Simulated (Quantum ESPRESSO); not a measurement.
# How biaxial strain moves the moments of TiAg

How does biaxial strain change the magnetic state of TiAg?

Main program and level: Quantum ESPRESSO 7.5; PBE; plane waves with GBRV 1.5 PBE potentials, no spin-orbit coupling.

## Step 1: The starting structure

The structure is tetragonal, space group P4/mmm (No. 123). The conventional cell has a = 2.902 Å, b = 2.902 Å, c = 4.077 Å, α = 90.00°, β = 90.00°, γ = 90.00°. Ti has 8 Ag at 2.89 Å and 4 Ti at 2.90 Å nearest. Nearest to Ag lie 8 Ti at 2.89 Å and 4 Ag at 2.90 Å. Farther neighbours are not listed.

Coordinates:

```
CELL_PARAMETERS angstrom
2.90200 0.00000 0.00000
0.00000 2.90200 0.00000
0.00000 0.00000 4.07700
ATOMIC_POSITIONS crystal
Ti 0.50000 0.50000 0.50000
Ag 0.00000 0.00000 0.00000
```

The cell comes from the Crystallography Open Database.

The settings of this session are cheaper than careful work needs (see the inputs), so it shows what such settings give, not the properties of the crystal.

## Step 2: Biaxial 0.94, ferro +

Lengths in the Cartesian xy plane scale by the factor; z is kept. Atoms keep their fractional places. Seeded atoms are those given a starting moment.

ASE passes magmoms on as starting_magnetization. pw.x reads values of 1 or more as Bohr magnetons; where all are smaller, it reads them as fractions of the valence charge.

Input file pw.py:

```python
from ase import Atoms
from ase.calculators.espresso import Espresso, EspressoProfile

atoms = Atoms(['Ti', 'Ag'],
    cell=[[2.72788, 0.0, 0.0],
         [0.0, 2.72788, 0.0],
         [0.0, 0.0, 4.077]],
    scaled_positions=[[0.5, 0.5, 0.5],
         [0.0, 0.0, 0.0]],
    pbc=True,
    magmoms=[1.0, 0.0])
input_data = {
    'control': {'calculation': 'scf', 'prefix': 'pwscf', 'outdir': './tmp', 'disk_io': 'nowf', 'tprnfor': True, 'tstress': True},
    'system': {'ecutwfc': 40.0, 'ecutrho': 280.0, 'nbnd': 23, 'occupations': 'smearing', 'smearing': 'fd', 'degauss': 0.00999582, 'nspin': 2},
    'electrons': {'conv_thr': 2e-06, 'electron_maxstep': 150, 'mixing_beta': 0.3},
}
atoms.calc = Espresso(
    profile=EspressoProfile(command='mpirun -n 4 pw.x -nk 4', pseudo_dir='pseudo'),
    pseudopotentials={'Ti': 'ti_pbe_v1.4.uspp.F.UPF', 'Ag': 'ag_pbe_v1.4.uspp.F.UPF'},
    input_data=input_data,
    kpts=(10, 10, 10),
    koffset=(0, 0, 0))
atoms.get_potential_energy()
energy = atoms.calc.results['free_energy']
print(f'free energy: {energy:.6f} eV')
print('site moments (muB):', atoms.get_magnetic_moments().round(3))
```

On the command line:

```console
$ OMP_NUM_THREADS=1 python3 pw.py > pw.log
```

What it wrote:

```text
free energy: -5644.322311 eV
site moments (muB): [0.036 0.001]

--- espresso.pwo ---
Program PWSCF v.7.5 starts

Warning: card &CELL ignored
Warning: card &FCP ignored
Warning: card &RISM ignored

     Message from routine setup:
     using ibrav=0 with symmetry is DISCOURAGED, use correct ibrav instead

     K-points division:     npool     =       4
     Subspace diagonalization in iterative solution of the eigenvalue problem:

     bravais-lattice index     =            0
     lattice parameter (alat)  =       5.1549  a.u.
     unit-cell volume          =     204.7330 (a.u.)^3
     number of atoms/cell      =            2
     number of atomic types    =            2
     number of electrons       =        31.00
     number of Kohn-Sham states=           23
     kinetic-energy cutoff     =      40.0000  Ry
     charge density cutoff     =     280.0000  Ry
     scf convergence threshold =      2.0E-06
     mixing beta               =       0.3000
     number of iterations used =            8  plain     mixing
     Exchange-correlation=  SLA  PW   PBX  PBC
                           (   1   4   3   4   0   0   0)

     celldm(1)=   5.154946  celldm(2)=   0.000000  celldm(3)=   0.000000
     celldm(4)=   0.000000  celldm(5)=   0.000000  celldm(6)=   0.000000

     crystal axes: (cart. coord. in units of alat)
               a(1) = (   1.000000   0.000000   0.000000 )
               a(2) = (   0.000000   1.000000   0.000000 )
               a(3) = (   0.000000   0.000000   1.494567 )

     reciprocal axes: (cart. coord. in units 2 pi/alat)
               b(1) = (  1.000000  0.000000  0.000000 )
               b(2) = (  0.000000  1.000000  0.000000 )
               b(3) = (  0.000000  0.000000  0.669090 )

     PseudoPot. # 1 for Ti read from file:
     ti_pbe_v1.4.uspp.F.UPF
     Pseudo is Ultrasoft + core correction, Zval = 12.0

     PseudoPot. # 2 for Ag read from file:
     ag_pbe_v1.4.uspp.F.UPF
     Pseudo is Ultrasoft + core correction, Zval = 19.0

     atomic species   valence    mass     pseudopotential
     Ti               12.00    47.86700     Ti( 1.00)
     Ag               19.00   107.86820     Ag( 1.00)

     Starting magnetic structure
     atomic species   magnetization
     Ti              0.083
     Ag              0.000

     16 Sym. Ops., with inversion, found

   Cartesian axes

     site n.     atom                  positions (alat units)
         1        Ti     tau(   1) = (   0.5000000   0.5000000   0.7472836  )
         2        Ag     tau(   2) = (   0.0000000   0.0000000   0.0000000  )

     number of k points=   126  Fermi-Dirac smearing, width (Ry)=  0.0100

     Number of k-points >= 100: set verbosity='high' to print them.

     Dense  grid:    16177 G-vectors     FFT dimensions: (  27,  27,  45)

     Smooth grid:     7003 G-vectors     FFT dimensions: (  24,  24,  32)

     Check: negative core charge=   -0.000005
     Generating pointlists ...
     new r_m :   0.4125 (alat units)  2.1264 (a.u.) for type    1
     new r_m :   0.4125 (alat units)  2.1264 (a.u.) for type    2

     Initial potential from superposition of free atoms

     starting charge      29.4999, renormalised to      31.0000
     Starting wfcs are   23 randomized atomic wfcs

     Self-consistent Calculation

     iteration #  1     ecut=    40.00 Ry     beta= 0.30
     Davidson diagonalization with overlap
     ethr =  1.00E-02,  avg # of iterations =  4.2

     total energy              =    -398.34735200 Ry
     estimated scf accuracy    <      41.45564737 Ry

     total magnetization       =     0.26 Bohr mag/cell
     absolute magnetization    =     0.34 Bohr mag/cell

     iteration #  2     ecut=    40.00 Ry     beta= 0.30
     Davidson diagonalization with overlap
     ethr =  1.00E-02,  avg # of iterations =  3.2

     total energy              =    -415.83894424 Ry
     estimated scf accuracy    <      15.89737934 Ry

     total magnetization       =     0.05 Bohr mag/cell
     absolute magnetization    =     0.06 Bohr mag/cell

     [... further iterations left out ...]

     iteration # 13     ecut=    40.00 Ry     beta= 0.30
     Davidson diagonalization with overlap
     ethr =  3.78E-07,  avg # of iterations =  2.0

     total energy              =    -414.85003963 Ry
     estimated scf accuracy    <       0.00000574 Ry

     total magnetization       =     0.08 Bohr mag/cell
     absolute magnetization    =     0.08 Bohr mag/cell

     iteration # 14     ecut=    40.00 Ry     beta= 0.30
     Davidson diagonalization with overlap
     ethr =  1.85E-08,  avg # of iterations =  2.1

     Magnetic moment per site  (integrated on atomic sphere of radius R)
     atom   1 (R=0.413)  charge= 10.3188  magn=  0.0362
     atom   2 (R=0.413)  charge= 17.4968  magn=  0.0014

     End of self-consistent calculation

     Number of k-points >= 100: set verbosity='high' to print the bands.

     the Fermi energy is    18.1831 ev

!    total energy              =    -414.85007442 Ry
     estimated scf accuracy    <       0.00000125 Ry
     smearing contrib. (-TS)   =      -0.00963576 Ry
     internal energy E=F+TS    =    -414.84043866 Ry

     The total energy is F=E-TS. E is the sum of the following terms:
     one-electron contribution =    -159.56289727 Ry
     hartree contribution      =      95.58793260 Ry
     xc contribution           =     -47.14561049 Ry
     ewald contribution        =    -303.71986350 Ry

     total magnetization       =     0.05 Bohr mag/cell
     absolute magnetization    =     0.05 Bohr mag/cell

     convergence has been achieved in  14 iterations

     Forces acting on atoms (cartesian axes, Ry/au):

     atom    1 type  1   force =     0.00000000    0.00000000    0.00000000
     atom    2 type  2   force =     0.00000000    0.00000000    0.00000000

     Total force =     0.000000     Total SCF correction =     0.000000

     Computing stress (Cartesian axis) and pressure

          total   stress  (Ry/bohr**3)                   (kbar)     P=      175.32
   0.00115345   0.00000000   0.00000000          169.68        0.00        0.00
   0.00000000   0.00115345   0.00000000            0.00      169.68        0.00
   0.00000000   0.00000000   0.00126858            0.00        0.00      186.61

=------------------------------------------------------------------------------=
   JOB DONE.
=------------------------------------------------------------------------------=
```

It took 23 s on 4 MPI ranks of Arm Neoverse V2, shared host; peak memory 0.4 GiB.

Spin moment in the atom's sphere by atom:

| atom | spin moment in the atom's sphere (μB) |
| --- | --- |
| Ti1 | 0.0362 |
| Ag2 | 0.0014 |

Read from the output:

| Item | Value |
| --- | --- |
| smearing term TS | 0.1311 eV |
| pressure | 17.53 GPa |
| magnetization | 0.048 μB |
| absolute magnetization | 0.048 μB |
| final state | non-magnetic |

## Step 3: Biaxial 0.94, antiferro q=(0,0,1/2) +-

The wavevector q is in fractions of the reciprocal vectors of the crystal's primitive cell, as the cells of these inputs are built from it; moments change sign between cells as cos(2π q·R).

Input file pw.py:

```python
from ase import Atoms
from ase.calculators.espresso import Espresso, EspressoProfile

atoms = Atoms(['Ti', 'Ti', 'Ag', 'Ag'],
    cell=[[2.72788, 0.0, 0.0],
         [0.0, 2.72788, 0.0],
         [0.0, 0.0, 8.154]],
    scaled_positions=[[0.5, 0.5, 0.25],
         [0.5, 0.5, 0.75],
         [0.0, 0.0, 0.0],
         [0.0, 0.0, 0.5]],
    pbc=True,
    magmoms=[1.0, -1.0, 0.0, 0.0])
input_data = {
    'control': {'calculation': 'scf', 'prefix': 'pwscf', 'outdir': './tmp', 'disk_io': 'nowf', 'tprnfor': True, 'tstress': True},
    'system': {'ecutwfc': 40.0, 'ecutrho': 280.0, 'nbnd': 41, 'occupations': 'smearing', 'smearing': 'fd', 'degauss': 0.00999582, 'nspin': 2},
    'electrons': {'conv_thr': 4e-06, 'electron_maxstep': 150, 'mixing_beta': 0.3},
}
atoms.calc = Espresso(
    profile=EspressoProfile(command='mpirun -n 4 pw.x -nk 4', pseudo_dir='pseudo'),
    pseudopotentials={'Ti': 'ti_pbe_v1.4.uspp.F.UPF', 'Ag': 'ag_pbe_v1.4.uspp.F.UPF'},
    input_data=input_data,
    kpts=(10, 10, 5),
    koffset=(0, 0, 0))
atoms.get_potential_energy()
energy = atoms.calc.results['free_energy']
print(f'free energy: {energy:.6f} eV')
print('site moments (muB):', atoms.get_magnetic_moments().round(3))
```

Input file espresso.pwi:

```
&CONTROL
   calculation      = 'scf'
   tstress          = .true.
   tprnfor          = .true.
   outdir           = './tmp'
   prefix           = 'pwscf'
   disk_io          = 'nowf'
   pseudo_dir       = 'pseudo'
/
&SYSTEM
   nbnd             = 41
   ecutwfc          = 40.0
   ecutrho          = 280.0
   occupations      = 'smearing'
   degauss          = 0.00999582
   smearing         = 'fd'
   nspin            = 2
   starting_magnetization(1) = 1.0
   starting_magnetization(2) = -1.0
   starting_magnetization(3) = 0.0
   ntyp             = 3
   nat              = 4
   ibrav            = 0
/
&ELECTRONS
   electron_maxstep = 150
   conv_thr         = 4e-06
   mixing_beta      = 0.3
/
&IONS
/
&CELL
/
&FCP
/
&RISM
/
ATOMIC_SPECIES
Ti  47.867 ti_pbe_v1.4.uspp.F.UPF
Ti1 47.867 ti_pbe_v1.4.uspp.F.UPF
Ag  107.8682 ag_pbe_v1.4.uspp.F.UPF

K_POINTS automatic
10 10 5  0 0 0

CELL_PARAMETERS angstrom
2.72788000000000 0.00000000000000 0.00000000000000
0.00000000000000 2.72788000000000 0.00000000000000
0.00000000000000 0.00000000000000 8.15400000000000

ATOMIC_POSITIONS angstrom
Ti  1.3639400000 1.3639400000 2.0385000000  
Ti1 1.3639400000 1.3639400000 6.1155000000  
Ag  0.0000000000 0.0000000000 0.0000000000  
Ag  0.0000000000 0.0000000000 4.0770000000
```

On the command line:

```console
$ OMP_NUM_THREADS=1 python3 pw.py > pw.log
```

What it wrote:

```text
     [... lines left out ...]
free energy: -11288.644783 eV
site moments (muB): [ 0.028 -0.028  0.     0.   ]
--- espresso.pwo ---
Program PWSCF v.7.5 starts
     [... lines left out ...]
     number of atoms/cell      =            4
     [... lines left out ...]
     number of electrons       =        62.00
     number of Kohn-Sham states=           41
     kinetic-energy cutoff     =      40.0000  Ry
     charge density cutoff     =     280.0000  Ry
     scf convergence threshold =      4.0E-06
     [... lines left out ...]
     16 Sym. Ops., with inversion, found ( 8 have fractional translation)
     [... lines left out ...]
     number of k points=    63  Fermi-Dirac smearing, width (Ry)=  0.0100
     [... lines left out ...]
     iteration # 16     ecut=    40.00 Ry     beta= 0.30
     [... lines left out ...]
     Magnetic moment per site  (integrated on atomic sphere of radius R)
     atom   1 (R=0.413)  charge= 10.3193  magn=  0.0280
     atom   2 (R=0.413)  charge= 10.3191  magn= -0.0280
     atom   3 (R=0.413)  charge= 17.4964  magn=  0.0000
     atom   4 (R=0.413)  charge= 17.4964  magn=  0.0000
     [... lines left out ...]
     the Fermi energy is    18.1831 ev
!    total energy              =    -829.70016067 Ry
     estimated scf accuracy    <       0.00000089 Ry
     smearing contrib. (-TS)   =      -0.01926837 Ry
     [... lines left out ...]
     total magnetization       =    -0.00 Bohr mag/cell
     absolute magnetization    =     0.07 Bohr mag/cell
     convergence has been achieved in  16 iterations
     [... lines left out ...]
     Total force =     0.000189     Total SCF correction =     0.000653
     [... lines left out ...]
          total   stress  (Ry/bohr**3)                   (kbar)     P=      174.04
     [... lines left out ...]
```

Wall time 55 s (4 MPI ranks); peak memory 0.57 GiB.

Spin moment in the atom's sphere by atom:

| atom | spin moment in the atom's sphere (μB) |
| --- | --- |
| Ti1 | 0.0280 |
| Ti2 | -0.0280 |
| Ag3 | 0.0000 |
| Ag4 | 0.0000 |

Read from the output:

```yaml
smearing_term_ts: 0.2622 eV
pressure: 17.40 GPa
magnetization: 0 μB
absolute_magnetization: 0.073 μB
final_state: non-magnetic
```

(Continued in part 2 of 2.)

[Logs and program files are shortened in this print: banners, set-up blocks, solver, clock and traceback lines can be left out without a mark of their own.]

[Logs are printed without paths, hosts, clocks, repeated set-up lines and the standing remarks that a program may print on its own settings, such as how far it seeks lower states.]

[Hosts, paths, dates, database ids (printed as entryN), source tags and the programs' standing remarks are cut or masked in the printed files.]

[Where a cell is said to come from a database of computed structures, the database is the Materials Project.]
